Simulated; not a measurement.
# CsYbCl3 (Pm-3m): a soft mode frozen in

Aim: this structure of CsYbCl3 (Pm-3m) is to be tested for unstable modes, and one is followed downhill.

Main program and level: unnamed code; DFT PBEsol+U, scalar-relativistic, plane waves, PAW.

Report form: the programs' logs are mostly left out.

## Step 1: Set-up

It takes space group Pm-3m (No. 221, cubic). The conventional cell has a = 5.375 Å, b = 5.375 Å, c = 5.375 Å, α = 90.00°, β = 90.00°, γ = 90.00°. Cs has 12 Cl at 3.80 Å nearest. Nearest to Yb lie 6 Cl at 2.69 Å. Cl has 2 Yb at 2.69 Å and 4 Cs at 3.80 Å nearest. Farther neighbours and most contacts between anions are not listed.

## Step 2: The dispersion

The cell comes from relaxations at this level that are not shown. Stability and thermal properties need the whole zone. Linear response on a 2×2×2 q mesh gives force constants as far as a supercell of that size would, and the tensors from the zone-centre run are typed in so that the long-range dipole term is interpolated apart.

File input.yaml:

```yaml
crystal:
  lattice:
    - [5.3753260302, 0.0, 0.0]
    - [0.0, 5.3753260302, 0.0]
    - [0.0, 0.0, 5.3753260302]
  atoms:
    - { symbol: Cs, position: [0.0, 0.0, 0.0] }
    - { symbol: Yb, position: [0.5, 0.5, 0.5] }
    - { symbol: Cl, position: [0.5, 0.5, 0.0] }
    - { symbol: Cl, position: [0.5, 0.0, 0.5] }
    - { symbol: Cl, position: [0.0, 0.5, 0.5] }
kpoints:
  mp_grid: { grid: [4, 4, 4] }
hamiltonian:
  xc: pbesol
  hubbard: { sites: [{ species: Yb, l: f, u_eff: 6.0 }] }
scf:
  occupations: { method: fixed }
  convergence: { dr2_threshold: 1.0e-10 }
output:
  eigenvalues: true
phonons:
  method: dfpt
  qmesh: [2, 2, 2]
  temperatures: { t_max: 1000, t_step: 50 }
  qpath:
    path:
      - [[0.0, 0.0, 0.0], [0.0, 0.5, 0.0], [0.5, 0.5, 0.0], [0.0, 0.0, 0.0], [0.5, 0.5, 0.5], [0.0, 0.5, 0.0]]
      - [[0.5, 0.5, 0.5], [0.5, 0.5, 0.0]]
    npoints: 10
  non_analytic_term:
    high_frequency_dielectric_tensor: [[3.014, 0.0, 0.0], [0.0, 3.014, 0.0], [0.0, 0.0, 3.014]]
    born_effective_charges:
      - { species: Cs, tensor: [[1.3433, 0.0, 0.0], [0.0, 1.3433, 0.0], [0.0, 0.0, 1.3433]] }
      - { species: Yb, tensor: [[2.4554, 0.0, 0.0], [0.0, 2.4554, 0.0], [0.0, 0.0, 2.4554]] }
      - { species: Cl, tensor: [[-0.9166, 0.0, 0.0], [0.0, -0.9166, 0.0], [0.0, 0.0, -1.9655]] }
      - { species: Cl, tensor: [[-0.9166, 0.0, 0.0], [0.0, -1.9655, 0.0], [0.0, 0.0, -0.9166]] }
      - { species: Cl, tensor: [[-1.9655, 0.0, 0.0], [0.0, -0.9166, 0.0], [0.0, 0.0, -0.9166]] }
    source: "zone-centre run at this cell"
```

Launch:

```sh
> dft run input.yaml --threads 8 --pin off --max-ram 14336MiB --backend cpu --events-out ev --progress --plain --runs-dir out
```

The job ended after 40 s (8 threads of Intel Xeon Platinum 8559C (Emerald Rapids), shared host; peak memory 2.5 GiB).

A gap read on the k-mesh alone can miss the band edges.

This step gave:

* gap on the k-mesh: 3.075 eV
* volume per atom: 31.06 Å³
* sum-rule residual before enforcement: 1.12e-4 eV/Å²
* lowest frequency on the path: -30.08 cm⁻¹
* point group: m-3m
* highest frequency on the path or at a solved wavevector: 276.3 cm⁻¹
* highest optical mode at the zone centre (no LO-TO term): 235.2 cm⁻¹
* lowest optical zone-centre mode: 35.71 cm⁻¹
* lowest mode on the q mesh (acoustic modes at Γ apart): -30.08 cm⁻¹

Frequencies (cm⁻¹) solved at each irreducible wavevector; negative means imaginary. Frequencies by wavevector, by row:

| q in reciprocal lattice units | star | mode 1 | mode 2 | mode 3 | mode 4 | mode 13 | mode 14 | mode 15 |
| --- | --- | --- | --- | --- | --- | --- | --- | --- |
| 0 0 0 | 1 | 0 | 0 | 0 | 35.7 | 235.2 | 235.2 | 235.2 |
| 0 0 -0.5 | 3 | 29.9 | 29.9 | 32.9 | 32.9 | 234.6 | 234.6 | 259.9 |
| 0 -0.5 -0.5 | 3 | -27.3 | 29.9 | 34.1 | 34.1 | 230.4 | 233.9 | 269.7 |
| -0.5 -0.5 -0.5 | 1 | -30.1 | -30.1 | -30.1 | 34.1 | 229.8 | 229.8 | 276.3 |

Interpolated from a 2×2×2 q mesh, with the LO-TO term (at Γ the limit along the path; where Γ stands inside the path, tables give the limit on arrival). Phonon branches along the path, in cm⁻¹:

| point | branch 1 | branch 2 | branch 3 | branch 4 | branch 12 | branch 13 | branch 14 | branch 15 |
| --- | --- | --- | --- | --- | --- | --- | --- | --- |
| Γ | 0 | 0 | 0 | 36 | 110 | 235 | 235 | 264 |
| halfway | 20 | 20 | 35 | 35 | 114 | 235 | 235 | 262 |
| X | 30 | 30 | 33 | 33 | 125 | 235 | 235 | 260 |
| halfway | 30 | 30 | 32 | 41 | 122 | 232 | 234 | 266 |
| M | -27 | 30 | 34 | 34 | 114 | 230 | 234 | 270 |
| halfway | 27 | 33 | 38 | 38 | 115 | 232 | 235 | 265 |
| Γ | 0 | 0 | 0 | 36 | 110 | 235 | 235 | 264 |
| halfway | 33 | 33 | 36 | 40 | 114 | 232 | 232 | 268 |
| R | -30 | -30 | -30 | 34 | 111 | 230 | 230 | 276 |
| halfway | 26 | 29 | 33 | 37 | 120 | 231 | 232 | 270 |
| X | 30 | 30 | 33 | 33 | 125 | 235 | 235 | 260 |
| jump to R | -30 | -30 | -30 | 34 | 111 | 230 | 230 | 276 |
| halfway | -29 | 28 | 28 | 32 | 114 | 230 | 232 | 273 |
| M | -27 | 30 | 34 | 34 | 114 | 230 | 234 | 270 |

Symmetry leaves 4 wavevectors to solve. The lowest mode among them, the acoustic zeros apart, lies at q = (-0.5, -0.5, -0.5) and is imaginary, 30.1i cm⁻¹, so the energy falls along it.

## Step 3: The mode frozen in, largest atomic shift 0 Å

The mode followed lies at q = (-0.5, -0.5, -0.5) with frequency 30.1i cm⁻¹ and is 3-fold degenerate, the softest among the wavevectors solved. At small amplitude the distorted cell has space group no. 74 by a symmetry search on the positions. The undistorted cell that holds it gives the zero of energy on the same k mesh.

System of this step: CsYbCl3. It takes space group Pm-3m (No. 221, cubic). The conventional cell has a = 5.375 Å, b = 5.375 Å, c = 5.375 Å, α = 90.00°, β = 90.00°, γ = 90.00°. Nearest to Cs lie 12 Cl at 3.80 Å. Yb has 6 Cl at 2.69 Å nearest. Nearest to Cl lie 2 Yb at 2.69 Å and 4 Cs at 3.80 Å. Farther neighbours and most contacts between anions are not listed.

File input.yaml:

```yaml
crystal:
  lattice:
    - [5.3753260302, 5.3753260302, 0.0]
    - [5.3753260302, 0.0, 5.3753260302]
    - [5.3753260302, 0.0, -5.3753260302]
  atoms:
    - { symbol: Cs, position: [0.0, 0.5, 0.5] }
    - { symbol: Cs, position: [0.0, 0.0, 1.0] }
    - { symbol: Yb, position: [0.5, 0.25, 0.75] }
    - { symbol: Yb, position: [0.5, 0.75, 0.25] }
    - { symbol: Cl, position: [0.5, 0.5, 0.5] }
    - { symbol: Cl, position: [0.5, 0.0, 0.0] }
    - { symbol: Cl, position: [0.0, 0.0, 0.5] }
    - { symbol: Cl, position: [0.0, 0.5, 0.0] }
    - { symbol: Cl, position: [0.5, 0.5, 0.0] }
    - { symbol: Cl, position: [0.5, 0.0, 0.5] }
kpoints:
  mp_grid: { grid: [4, 4, 4] }
hamiltonian:
  xc: pbesol
  hubbard: { sites: [{ species: Yb, l: f, u_eff: 6.0 }] }
scf:
  occupations: { method: gaussian, width: 0.02 }
output:
  forces: true
  stress: true
  eigenvalues: true
```

Elapsed: 1.9 s, on 8 threads; peak memory 1.2 GiB; 12 s of CPU time.

This step gave:

```yaml
pressure: -9.65e-4 GPa
energy_from_the_undistorted_cell: 0 meV/atom
```

At this level the gap is 3.07 eV on the k-mesh of the self-consistent run, which can miss the band edges.

## Step 4: The mode frozen in, largest atomic shift 0.32 Å

The atoms are moved along the unstable eigenvector, the largest shift by 0.32 Å, with the cell fixed.

input.yaml, the sections that differ from step 3:

```yaml
crystal:
  lattice:
    - [5.3753260302, 5.3753260302, 0.0]
    - [5.3753260302, 0.0, 5.3753260302]
    - [5.3753260302, 0.0, -5.3753260302]
  atoms:
    - { symbol: Cs, position: [0.0, 0.5, 0.5] }
    - { symbol: Cs, position: [0.0, 0.0, 1.0] }
    - { symbol: Yb, position: [0.5, 0.25, 0.75] }
    - { symbol: Yb, position: [0.5, 0.75, 0.25] }
    - { symbol: Cl, position: [0.4579050333, 0.5420949667, 0.5420949667] }
    - { symbol: Cl, position: [0.5420949667, -0.0420949667, -0.0420949667] }
    - { symbol: Cl, position: [0.0, 0.0210474833, 0.4789525167] }
    - { symbol: Cl, position: [0.0, 0.4789525167, 0.0210474833] }
    - { symbol: Cl, position: [0.5, 0.4789525167, 0.0210474833] }
    - { symbol: Cl, position: [0.5, 0.0210474833, 0.4789525167] }
# kpoints, hamiltonian, scf, output: as in step 3
```

Wall time 3.6 s (8 threads); peak memory 1.6 GiB; 25 s of CPU time.

This step gave:

```
pressure                         : -0.1035 GPa
gap on the k-mesh                : 3.120 eV
energy from the undistorted cell : -1.018 meV/atom
```

The energy, extrapolated to zero smearing, is -1.02 meV/atom against the undistorted cell.

The run ends at a pressure of -0.10 GPa, with forces up to 0.028 eV/Å.

## Step 5: Energy along the mode, all amplitudes (two of the runs are shown above)

An imaginary frequency means negative curvature, so the energy should fall and then rise again as anharmonic terms take over.

Numbers from this step:

| Quantity | Value |
| --- | --- |
| depth at the lowest point sampled | 1.018 meV/atom |
| largest atomic shift at that point | 0.32 Å |

Energy from the parent against largest atomic shift:

| largest atomic shift (Å) | energy from the parent (meV/atom) |
| --- | --- |
| 0.000 | 0 |
| 0.040 | -0.037 |
| 0.080 | -0.144 |
| 0.140 | -0.407 |
| 0.220 | -0.824 |
| 0.320 | -1.02 |
| 0.450 | 0.644 |
| 0.600 | 8.62 |

Displacement at unit largest shift by atom:

| atom | x (Å) | y (Å) | z (Å) | size |
| --- | --- | --- | --- | --- |
| Cs1 | 0.000 | 0.000 | 0.000 | 0.000 |
| Cs2 | 0.000 | 0.000 | 0.000 | 0.000 |
| Yb3 | 0.000 | 0.000 | 0.000 | 0.000 |
| Yb4 | 0.000 | 0.000 | 0.000 | 0.000 |
| Cl5 | 0.707 | -0.707 | 0.000 | 1.000 |
| Cl6 | -0.707 | 0.707 | 0.000 | 1.000 |
| Cl7 | 0.000 | 0.000 | 0.707 | 0.707 |
| Cl8 | 0.000 | 0.000 | -0.707 | 0.707 |
| Cl9 | 0.000 | 0.000 | -0.707 | 0.707 |
| Cl10 | 0.000 | 0.000 | 0.707 | 0.707 |

The lowest of the steps tried is at 0.32 Å, 1.02 meV/atom below the parent; the bottom of the well need not coincide with a step.

## Step 6: Relaxation from the frozen mode

Starting from the lowest point found, all atoms and the cell are let go, so that strain and other modes of the same symmetry can join in.

input.yaml: that of step 4 with these lines changed.

```diff
@@ -22,3 +22,3 @@
 scf:
-  occupations: { method: gaussian, width: 0.02 }
+  occupations: { method: fixed }
 output:
@@ -27 +27,6 @@
   eigenvalues: true
+relax:
+  adjacent_minimum: "off"
+  f_tol: 0.002
+  max_steps: 120
+  cell: { stress_tol: 0.03 }
```

Elapsed: 20 s, on 8 threads; peak memory 1.6 GiB.

Relaxation path:

| step | energy less that of the first step (eV) | largest force component (eV/Å) | pressure (GPa) | volume (Å³) |
| --- | --- | --- | --- | --- |
| 1 | 0.0000 | 0.0201 | -0.10 | 310.63 |
| 2 | -0.0022 | 0.0113 | -0.03 | 309.78 |
| 3 | -0.0028 | 0.0031 | 0.00 | 309.36 |
| 4 | -0.0029 | 0.0010 | 0.01 | 309.20 |
| 5 | -0.0029 | 0.0033 | -0.01 | 309.35 |
| 6 | -0.0029 | 0.0001 | 0.00 | 309.29 |
| 7* | -0.0027 | 0.0001 | 0.00 | 309.29 |

Relaxation steps marked * repeat the geometry before them on a plane-wave basis chosen anew for their cell, so energy and pressure can jump there. Relaxation step 5 was tried and not accepted.

The run keeps the 8 symmetry operations that it works with, so distortions that break them were not tested.

| conventional cell, symmetrised | before | after | change |
| --- | --- | --- | --- |
| a (Å) | 7.602 | 7.566 | -0.5 % |
| b (Å) | 10.751 | 10.705 | -0.4 % |
| c (Å) | 7.602 | 7.638 | +0.5 % |
| volume (Å³/atom) | 31.06 | 30.93 | -0.4 % |

The atoms that moved most (Å, as changes of fractional coordinates times the final cell):

| atom | dx | dy | dz | length |
| --- | --- | --- | --- | --- |
| Cs1 | -0.013 | 0.013 | 0.000 | 0.019 |
| Cs2 | 0.013 | -0.013 | 0.000 | 0.019 |
| Cl8 | 0.000 | 0.000 | -0.015 | 0.015 |
| Cl7 | 0.000 | 0.000 | 0.015 | 0.015 |
| Cl10 | 0.000 | 0.000 | 0.015 | 0.015 |
| Cl9 | 0.000 | 0.000 | -0.015 | 0.015 |
| Cl5 | 0.006 | -0.006 | 0.000 | 0.009 |
| Cl6 | -0.006 | 0.006 | 0.000 | 0.009 |

This step gave:

| Item | Value |
| --- | --- |
| pressure | -0.002176 GPa |
| gap on the k-mesh | 3.125 eV |
| volume per atom | 30.93 Å³ |

The distorted start has space group Imma; the relaxation ends in Imma.

## Step 7: The new phase in its own primitive cell

The relaxed structure is symmetrised, reduced to its primitive cell and relaxed tightly, as its phonons need.

File input.yaml:

```yaml
crystal:
  lattice:
    - [-3.7830151225, 5.3523715582, 3.8187939074]
    - [3.7830151225, -5.3523715582, 3.8187939074]
    - [3.7830151225, 5.3523715582, -3.8187939074]
  atoms:
    - { symbol: Cs, position: [0.2475436085, 0.9975436085, 0.25] }
    - { symbol: Cs, position: [0.7524563915, 0.0024563915, 0.75] }
    - { symbol: Yb, position: [0.0, 0.5, 0.5] }
    - { symbol: Yb, position: [0.5, 0.5, 0.0] }
    - { symbol: Cl, position: [0.2932296473, 0.5432296473, 0.75] }
    - { symbol: Cl, position: [0.7067703527, 0.4567703527, 0.25] }
    - { symbol: Cl, position: [0.7724573315, 0.5, 0.7724573315] }
    - { symbol: Cl, position: [0.2275426685, 0.5, 0.2275426685] }
    - { symbol: Cl, position: [0.2275426685, 0.0, 0.7275426685] }
    - { symbol: Cl, position: [0.7724573315, 0.0, 0.2724573315] }
kpoints:
  mp_grid: { grid: [4, 4, 4] }
hamiltonian:
  xc: pbesol
  hubbard: { sites: [{ species: Yb, l: f, u_eff: 6.0 }] }
scf:
  occupations: { method: fixed }
output:
  forces: true
  stress: true
  eigenvalues: true
relax:
  adjacent_minimum: "off"
  f_tol: 0.001
  max_steps: 60
  cell: { stress_tol: 0.01 }
```

Run time: 6.9 s. Hardware: 8 threads; peak memory 1.6 GiB.

Little changed from the start: no atom moved by 0.005 Å and no cell edge by 0.1 %.

Numbers from this step:

| Property | Result |
| --- | --- |
| direct gap on mesh | 3.125 eV |

The largest force component left is 0.20 meV/Å and the pressure is -0.002 GPa, within the tolerances set. The cell now holds 30.93 Å³/atom.

## Step 8: Modes of the new phase

A relaxed structure may still be a saddle point, so its zone-centre modes are computed. The response to a homogeneous field gives the Born charges and the dielectric tensor.

input.yaml: that of step 7 with these lines changed.

```diff
@@ -23,10 +23,8 @@
   occupations: { method: fixed }
+  convergence: { dr2_threshold: 1.0e-10 }
 output:
-  forces: true
-  stress: true
   eigenvalues: true
-relax:
-  adjacent_minimum: "off"
-  f_tol: 0.001
-  max_steps: 60
-  cell: { stress_tol: 0.01 }
+phonons:
+  method: dfpt
+  dielectric: true
+  rigid_motions: translations
```

The job ended after 3.2 min (8 threads; peak memory 7.9 GiB; 22 min of CPU time).

This step gave:

| Item | Value |
| --- | --- |
| sum-rule residual before enforcement | 1.76e-4 eV/Å² |
| miss of the charge sum rule | 9.87e-5 e |
| point group | mmm |
| highest optical mode at the zone centre (no LO-TO term) | 269.5 cm⁻¹ |
| lowest optical zone-centre mode | -4.53 cm⁻¹ |
| mean high-frequency dielectric constant | 3.018 |
| largest Born charge (third of the trace) | 2.453 e |
| top of the zone-centre spectrum with the field | 269.5 cm⁻¹ |

[end of part 1 of 2]

[Logs are printed without paths, hosts, clocks, repeated set-up lines and the standing remarks that a program may print on its own settings, such as how far it seeks lower states.]

[Hosts, paths, dates, database ids (printed as entryN), source tags and the programs' standing remarks are cut or masked in the printed files.]
